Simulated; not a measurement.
# Direct or indirect: RbCl (Fm-3m)

```
CELL_PARAMETERS angstrom
0.00000 3.27400 3.27400
3.27400 0.00000 3.27400
3.27400 3.27400 0.00000
ATOMIC_POSITIONS crystal
Rb 0.00000 0.00000 0.00000
Cl 0.50000 0.50000 0.50000
```

Method: PBE, independent particles, without spin-orbit coupling, line width 0.15 eV (Gaussian). The band structure gives a fundamental gap of 5.05 eV. The spectrum of vertical transitions near the edge:

```tsv
E (eV)	Im ε, E ∥ xyz
4.56	0.00
4.68	0.00
4.80	0.00
4.92	0.02
5.04	0.08
5.16	0.20
5.28	0.31
5.40	0.39
5.52	0.45
5.64	0.50
5.76	0.55
5.88	0.59
6.00	0.63
6.12	0.69
6.24	0.80
```

Question: Is the gap direct or indirect, and about where do vertical transitions set in?

Answer: Direct: the band path has its least direct gap at the fundamental one, 5.05 eV, and the curves rise from there. Lines are broadened by 0.15 eV, which spreads the edge.

Measured cost of the runs behind these results (PBE, RbCl, 2 atoms, k-mesh 6×6×6, cutoff 420 eV), all on 4 threads of Arm Neoverse V2, shared host:

| run | dense mesh | wall time |
| --- | --- | --- |
| SCF and bands | – | 3.5 s |
| SCF and optical response | 10×10×10 | 5.2 s |

[Logs are printed without paths, hosts, clocks, repeated set-up lines and the standing remarks that a program may print on its own settings, such as how far it seeks lower states.]
